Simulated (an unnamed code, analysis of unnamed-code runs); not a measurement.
# V_Cl (0) in a 24-atom cell of SrClF (P4/nmm), part 2 of 2

Wanted: the geometry of V_Cl at charge 0 in SrClF (P4/nmm), and the states that it brings. We take a cell of 24 host atoms with 1 Cl taken out.

unnamed code; plane-wave PAW DFT, LDA; relaxation and single points of a defect supercell.

So far: The structure; Relaxation, LDA.

## (3) Single point on the relaxed structure

Level of this step: plane-wave PAW DFT, LDA; single point of a neutral defect supercell on the structure relaxed with LDA (unnamed code).

Defect states can disperse in a cell of this size, so the energy is taken again at a 2×2×2 shifted mesh, on the relaxed structure. This run also reports how far each state near the gap is spread, and the spin density at the nuclei.

The sampling is now a 2×2×2 shifted mesh.

File q0_M1.point/input.yaml:

```yaml
crystal:
  checkpoint: "../q0_M1.relax_smeared.run"
  host: checkpoint
basis:
  ecutwfc: 420
  xc_grid: 2
hamiltonian:
  xc: lda
kpoints:
  mp_grid: { grid: [2, 2, 2], shift: [0.5, 0.5, 0.5] }
magnetization:
  spin_polarized: true
  initial_magnetization: 1
  spin_locking: { lock_magnetization: hard }
scf:
  occupations: { method: fermi_dirac, width: 0.01 }
  max_iter: 100
output:
  forces: true
  eigenvalues: true
  charged_corrections:
    epsilon: [3.08, 3.08, 3.02]
    static_epsilon: [7.75, 7.75, 7.61]
    defect_position: [0.321948, 0.571948, 0.25]
  eigenstates: { localisation: true }
  populations: true
  efg: {}
  band_densities: [{ bands: [v1, v1] }, { bands: [c1, c1] }]
  write_density: true
  write_potential: true
  volumetric_format: npy
  elf: true
checkpoint:
  write: "../q0_M1.point.run"
  compress: false
  write_wavefunctions: false
  write_every: 100000
```

The run is started by

```
$ dft run input.yaml --threads 4 --pin off --max-ram 7536MiB --backend cpu --events-out ev --progress --plain --runs-dir out
```

Numbers of over 12 decimals in the logs are rounded to 6 here.

Output:

```text
[...]
crystal.checkpoint: the structure is that of <dir>, a `relax` run, at its step 5: its result, under lda at a charge of 0 e; 23 atoms read, 0 with a starting moment; no density is read with it (checkpoint.read); crystal.structure_sha256 for this input is
Sr: output.efg is read without spin–orbit coupling, which moves field gradients at and beside such atoms by some per cent and up to a factor of two; PAW files take it under magnetization.noncollinear and magnetization.spin_orbit
[...]
Crystal: 23 atoms, lattice volume = 439.038 Å³
Basis set: ecut = 420 eV, 8603 PW (Γ), exchange–correlation on 120×120×120 points (8 copies of the dense FFT grid, shifted against one another)
Bands: 116, of which v1, the nominal top of the filled ones, is band 93 counted from 1 (92 counted from 0)
Symmetry: 1 space group operations
[...]
k-points: 4 of 8 (time reversal used)
[...]
Starting moments: Σ|m| = 1 μB on 23 of 23 sites
[...]
SCF iter   1: F=—  HF=-41297.424257 eV  |F-HF|=—  |Δ(HF+E_count)|=         —  Δρ=8.63e-2 (↑8.63e-2 ↓8.43e-2)  dr2=1.29e2  dr2_m=3.82e-2  M=1.000 μB ∫|m|=1.018 μB  β_m=0.30  ethr=3.10e-3  ⟨swp⟩=10.6  Hψ=5655  notcnv=0  defer=36
[...]
SCF iter  11: F=-41266.518965 eV  HF=-41266.518965 eV  |F-HF|=6.56e-8  |Δ(HF+E_count)|=   2.22e-9  Δρ=2.66e-6 (↑2.59e-6 ↓2.66e-6)  dr2=7.59e-8  dr2_m=1.95e-11  M=1.000 μB ∫|m|=1.006 μB  ethr=5.41e-11  ⟨swp⟩=22.6  Hψ=9381  notcnv=0
SCF 1 converged in 11 iterations: F = -41266.518965 eV  dr2 = 7.59e-8
[...]
SCF converged after 11 iterations
[...]
Magnetization: 1.0000 μB (93.0000 up, 92.0000 down)
Absolute magnetization: 1.0057 μB (∫|ρ↑−ρ↓|, with the PAW one-centre terms)
[...]
Per-site moments (μB) at R_I (Å): [(0.014859, 1.002416), (0.014865, 1.002367), (0.014871, 1.002460), [... 20 left out ...]
Free energy (F): -41266.518965 eV
[...]
Internal energy: -41266.518965 eV  (E = F + TS)
E sigma→0 (E₀):  -41266.518965 eV
Fermi energy:    9.722470 (↑ 10.005563, ↓ 7.262831) eV
[...]
--- Forces (eV/Å), atoms counted from 1 ---
  atom   1  Sr     0.08474949     0.08485297    -0.02980713
  atom   2  Sr    -0.08396258     0.08395208    -0.02945303
  atom   3  Sr     0.08454077    -0.08433446    -0.02892207
  atom   4  Sr    -0.08490796    -0.08457920    -0.02983431
  atom   5  Sr    -0.00038322     0.00000404     0.08063664
  [... 7 atoms left out ...]
  atom  13  Cl     0.03008964     0.02970098    -0.03574159
  [... 3 atoms left out ...]
  atom  17  F      0.00026923    -0.08757170     0.06310825
  [... 1 atom left out ...]
  atom  19  F     -0.00003672     0.08783354     0.06267338
  [... 2 atoms left out ...]
  atom  22  F      0.08818261     0.00024679     0.06325869
  atom  23  F     -0.08751557     0.00071320     0.06300881
  max |Σ_I F_I| component: 1.83e-5 eV/Å
--- PAW observables at the nuclei: V_zz in 10²¹ V/m², potentials from the cell's mean, atoms counted from 1 ---
  atom   1  Sr V_zz =    +0.958803   η = 0.3249   by run symmetry: allowed
            electrostatic potential = -5509.129915 V   contact ρ = 399263.364825 e/Å³   contact ρ_s (e/Å³): all electrons +0.944300, valence +0.937657
  atom   2  Sr V_zz =    +0.959501   η = 0.3186   by run symmetry: allowed
[...]
atom   3  Sr V_zz =    +0.960686   η = 0.3233   by run symmetry: allowed
[...]
atom   4  Sr V_zz =    +0.957484   η = 0.3235   by run symmetry: allowed
[...]
atom   5  Sr V_zz =    +2.259902   η = 0.0016   by run symmetry: allowed
[...]
atom  13  Cl V_zz =    -1.703114   η = 0.3765   by run symmetry: allowed
[...]
atom  17  F  V_zz =    +0.668214   η = 0.0510   by run symmetry: allowed
[...]
atom  19  F  V_zz =    +0.668336   η = 0.0509   by run symmetry: allowed
[...]
atom  22  F  V_zz =    +0.668678   η = 0.0527   by run symmetry: allowed
[...]
atom  23  F  V_zz =    +0.668800   η = 0.0521   by run symmetry: allowed
[...]
--- Band table (eV; the first three rows and the last of 8) ---
[...]
[... further k-points left out ...]
--- Löwdin populations: 23 sites ---
  site symbol       q [e]    m [muB]
     0     Sr      8.3816     0.0820
     1     Sr      8.3816     0.0820
     2     Sr      8.3816     0.0820
     3     Sr      8.3816     0.0820
     4     Sr      8.3952     0.0932
  [... 7 atoms left out ...]
    12     Cl      7.6827     0.0071
  [... 3 atoms left out ...]
    16      F      7.7659     0.0048
  [... 1 atom left out ...]
    18      F      7.7659     0.0048
  [... 2 atoms left out ...]
    21      F      7.7659     0.0048
    22      F      7.7659     0.0048
  spilling = 0.011632 (of n_electrons = 185.000000)
--- Band densities, each state counted as filled ---
  window                                       electrons  max residual (eV)  cut levels
  bands: [v1, v1]                    1.000000 + 1.000000             3.4e-4           0
  bands: [c1, c1]                    1.000000 + 1.000000             3.4e-4           2
```

The job ended after 17 s (4 threads of AMD EPYC 9R14 (Zen 4), shared host; peak memory 1.4 GiB; 63 s of CPU time).

The column dr2 measures how far the density is from self-consistency, as an energy; F and HF (Harris–Foulkes) agree once it is small.

Under LDA at a 2×2×2 shifted mesh the largest force component on this structure is 0.09 eV/Å.

From eigenstates.tsv, first k-point; energies on the run's zero. The participation number counts the atoms that a state is spread over, of 23; bands count from 0.

| spin | band | energy (eV) | occupation | participation | largest share on | share |
| --- | --- | --- | --- | --- | --- | --- |
| down | 86 | 4.295 | 1.00 | 7.9 | Cl11 | 0.18 |
| down | 87 | 4.420 | 1.00 | 7.7 | Cl10 | 0.25 |
| down | 88 | 4.433 | 1.00 | 6.5 | Cl9 | 0.23 |
| down | 89 | 4.439 | 1.00 | 6.2 | Cl9 | 0.24 |
| down | 90 | 4.445 | 1.00 | 6.3 | Cl9 | 0.31 |
| down | 91 | 4.445 | 1.00 | 6.3 | Cl11 | 0.31 |
| down | 92 | 10.297 | 0.00 | 12.6 | Sr5 | 0.13 |
| down | 93 | 11.777 | 0.00 | 13.0 | Sr1 | 0.13 |
| down | 94 | 11.778 | 0.00 | 13.0 | Sr2 | 0.13 |
| down | 95 | 12.124 | 0.00 | 13.6 | Sr5 | 0.18 |
| down | 96 | 12.338 | 0.00 | 16.7 | Sr5 | 0.11 |
| up | 87 | 4.414 | 1.00 | 7.6 | Cl10 | 0.25 |
| up | 88 | 4.428 | 1.00 | 6.3 | Cl9 | 0.24 |
| up | 89 | 4.429 | 1.00 | 6.5 | Cl9 | 0.23 |
| up | 90 | 4.440 | 1.00 | 6.3 | Cl9 | 0.31 |
| up | 91 | 4.440 | 1.00 | 6.3 | Cl11 | 0.31 |
| up | 92 | 9.476 | 1.00 | 12.3 | Sr5 | 0.13 |
| up | 93 | 11.430 | 0.00 | 12.0 | Sr1 | 0.15 |
| up | 94 | 11.431 | 0.00 | 12.0 | Sr2 | 0.15 |
| up | 95 | 11.913 | 0.00 | 11.7 | Sr5 | 0.22 |
| up | 96 | 12.321 | 0.00 | 16.4 | Sr5 | 0.12 |
| up | 97 | 12.332 | 0.00 | 17.8 | Sr7 | 0.11 |

Under LDA at the first k-point of a 2×2×2 shifted mesh, the highest filled state is spin up, spread over 12 of 23 atoms, and the lowest empty one, 0.82 eV above it, is spin down, spread over 13 of 23 atoms.

Valence electrons by atom (Löwdin), nearest atoms first, with the excess over far atoms of the same element, which can also hold differences between inequivalent host sites (the log counts sites from 0):

| atom | distance from the centre (Å) | electrons | excess |
| --- | --- | --- | --- |
| Sr5 | 2.99 | 8.395 | 0.061 |
| Sr4 | 3.04 | 8.382 | 0.047 |
| Sr2 | 3.04 | 8.382 | 0.047 |
| Sr3 | 3.04 | 8.382 | 0.047 |
| Sr1 | 3.05 | 8.382 | 0.047 |
| F22 | 3.12 | 7.766 | -0.001 |
| F19 | 3.12 | 7.766 | -0.001 |
| F17 | 3.12 | 7.766 | -0.001 |

The atoms' spheres hold 0.15 of the 1 μB, none over 0.02 μB.

Contact couplings A = (2/3) μ0 ge μB gN μN ρs / (2S h), for each element's most abundant magnetic isotope:

| atom | isotope | distance from the centre (Å) | contact spin density (e/Å³) | A (MHz) |
| --- | --- | --- | --- | --- |
| F22 | 19F | 3.12 | 0.103 | 64.0 |
| F19 | 19F | 3.12 | 0.103 | 64.0 |
| F17 | 19F | 3.12 | 0.103 | 64.0 |
| F23 | 19F | 3.12 | 0.103 | 64.0 |
| Sr3 | 87Sr | 3.04 | 0.945 | -27.2 |
| Sr2 | 87Sr | 3.04 | 0.945 | -27.2 |
| Sr4 | 87Sr | 3.04 | 0.945 | -27.2 |
| Sr1 | 87Sr | 3.05 | 0.944 | -27.2 |
| Sr5 | 87Sr | 2.99 | 0.731 | -21.1 |
| F16 | 19F | 4.81 | 0.0296 | 18.5 |

Spin density in the ab plane at fractional z = 0.250, through the centre, with atoms of Sr and Cl within 0.45 Å of it.

Ten even steps from '_' (-0.01 × 1e-2 e/Å³) to '@' (3.97 × 1e-2 e/Å³), each cell a mean:
```
__..--==__________________________________________
__________..______________________________________
____........______________________________________
____..____________________________________________
________..::::::....______________________________
______..--++++==--::....__________________________
______::==**####++==--::..________________..____..
____..::++##%%%%##**++--::..______________....____
____..--++##%%@@@@%%**++--..____________________..
____..--++##%%@@@@@@%%**==::______________________
____..--++##%%@@@@@@%%##++--..____________________
______::++**##%%%%@@%%##**==..____________________
______::==****##########**==..__..________________
________::==++++++++++++==--____..________________
__________::------------::..__..__..--..__________
....________............______..__..--::__________
::==::__..__________________________....__________
..::..____________________________________________
__________________..__..__________________________
__________________________________________________
______________________..__________________________
______________________..__________________________
__________________________________________________
__..::::__________________________________________
```
Columns run along a (8.9 Å), rows up along b (8.9 Å). Atoms in or near the plane, at fractional coordinates: Sr at (0.15, 0.90), Sr at (0.65, 0.40), Sr at (0.10, 0.35), Sr at (0.60, 0.85), Cl at (0.82, 0.07), Cl at (0.43, 0.18), Cl at (0.93, 0.68).

Electrostatic potential energy in the ab plane at fractional z = 0.250, through the centre, with atoms of Sr and Cl within 0.45 Å of it. With pseudopotentials it is smooth inside the atoms' cores, unlike the true potential.

Values in eV, 13 rows by 16 columns, each cell a mean:
```
   0  -48  -84  -39    2   10   10    6   -6  -23   -9    5    7    4    7    8
   1  -51 -103  -69   -3    9   10    3  -41 -104  -81   -8    8   11   11    9
   7   -1  -16   -9    4   10   10    6  -16  -71  -65   -7    7    8    4    5
  -2    9    8    8   10   11   11   10    7    1    0    5    8   -3  -35  -34
 -10   10   12   12   12   12   12   12   11   10   10   10   10    1  -33  -41
   6   10   11   12   12   12   12   11    9    8    7    9   10   10    4   -1
   4    1    4    9   12   12   12   10    4  -14  -32   -8    6   10   10    8
 -24  -72  -45   -1    9   12   12    9    0  -61 -110  -69   -3    9   10    5
 -34 -103  -92  -14    7   10   10    9    5  -20  -67  -44   -1    9   10    5
   0  -22  -22    0    7    1  -19  -13    5    6    2    3    7   10   11    9
   9    8    7    9    9   -7  -44  -44   -8   10   10    8    1    1    9   11
  10   10   10   10   11    7  -12  -18    1   10   11    2  -33  -41  -13    9
   7    1   -1    4    9   11   10    8    8    7    9    5  -23  -40  -17    7
```
Columns run along a (8.9 Å; values clipped at the 3rd and 97th percentile), rows up along b (8.9 Å). Atoms in or near the plane, at fractional coordinates: Sr at (0.15, 0.90), Sr at (0.65, 0.40), Sr at (0.10, 0.35), Sr at (0.60, 0.85), Cl at (0.82, 0.07), Cl at (0.43, 0.18), Cl at (0.93, 0.68).

ELF in the ab plane at fractional z = 0.250, through the centre, with atoms of Sr and Cl within 0.45 Å of it. It is the smooth field of the valence electrons, not physical close to the nuclei.

Ten even steps from '_' (0.02) to '@' (0.99), each cell a mean:
```
..**%%%%%%%%==__________..==**++--..==##%%%%%%**::
::%%##--==%%**..________==%%%%%%##==..--++++==::__
::####::::####..________**%%++==####::____________
__==######%%**..________++%%==..**%%==____..::::..
--..==##%%##==__________--%%##**##%%==__--**####**
##--..::----..__________..++##%%##**....**%%%%%%%%
%%##::____..::----..________..--::..__::##%%##**%%
%%%%==....==##%%%%**--..______________--##%%**--++
%%##++::::##@@@@@@@@##--______________..**%%%%**##
%%##--..::##@@@@@@@@@@++..______________==##%%%%%%
**--..__..**@@@@@@@@@@++..______________..--**####
......____--##@@@@@@%%==....==****==::______..::::
::++**++--..--**%%%%**::..++%%%%%%%%**..__________
##%%%%%%##--....--==::....**%%**--**%%==________..
%%##==++%%**..__......____++%%++..==%%++________::
%%**..::%%##..__::====--..::**%%**##%%==________::
**%%####%%**..::**##%%##++..::**%%%%**::________..
::**##%%##--__==%%%%%%%%%%++....::::..____________
__..::::::__..**%%%%****%%%%==____..::==++==::____
____________..**%%%%====%%%%**____==##%%%%##**--__
______________==##%%####%%%%++__..**%%%%%%%%%%**::
______________::++##%%%%%%##==__::**%%##==**%%%%==
________________::++**##**==..__..**%%##==++%%%%++
__::++**++--________..::..________==##%%%%%%%%%%==
```
Columns run along a (8.9 Å), rows up along b (8.9 Å). Atoms in or near the plane, at fractional coordinates: Sr at (0.15, 0.90), Sr at (0.65, 0.40), Sr at (0.10, 0.35), Sr at (0.60, 0.85), Cl at (0.82, 0.07), Cl at (0.43, 0.18), Cl at (0.93, 0.68).

From the caveats of place-levels on the LDA run of this state at a 2×2×2 shifted mesh, each cut to its opening words:

- charge 0 (1 μB): its alignment with the host at atomic sites is doubtful: the cell is too small to show whether the defect's potential has decayed: take a larger one

## (4) Results

| Property | Result |
| --- | --- |
| charge | 0 |
| total moment | 1.00 μB, locked in the input |
| energy gained in the first finished relaxation of this state as set up | 0.43 eV, from the randomly displaced start |
| largest displacement from the ideal sites | 0.03 Å |
| atoms nearest to the centre | Sr 2.99, Sr 3.04, Sr 3.04, Sr 3.04, Sr 3.05, F 3.12, F 3.12, F 3.12, F 3.12 Å |
| highest filled state at the first k-point | spin up, spread over 12 of 23 atoms |
| lowest empty state at the first k-point | 0.82 eV above it, spin down, spread over 13 of 23 atoms |
| largest contact hyperfine coupling | 64 MHz (19F, F22) |

**Reading.** At charge 0 the cell relaxes by 0.43 eV from its start (a figure that depends in part on that start) in its first finished relaxation; after the last one (LDA) atoms stand up to 0.03 Å from the ideal sites; at the first k-point the highest filled state is spread over 12 of 23 atoms and the lowest empty one lies 0.82 eV above it. place-levels (LDA) holds charge 0 at 1 μB, and puts (+1/0) at 4.45 eV above the valence top, with a gap of 5.52 eV. The energy fell by 0.431 eV from the randomly displaced start; against the sites as typed, Cl12 ends farthest off, by 0.03 Å, once the mean shift is taken out. What this leaves open: the images are only 8.0 Å apart; LDA makes the gap too small and tends to spread out bound carriers.

[Logs are printed without paths, hosts, clocks, repeated set-up lines and the standing remarks that a program may print on its own settings, such as how far it seeks lower states.]

[Hosts, paths, dates, database ids (printed as entryN), source tags and the programs' standing remarks are cut or masked in the printed files.]

[A defect's name tells the site on which it was built; relaxed atoms can leave that site.]

[For some hosts the program warned that the k-mesh of the response run may be too coarse for force constants and the static dielectric constant; such warnings are not shown here.]
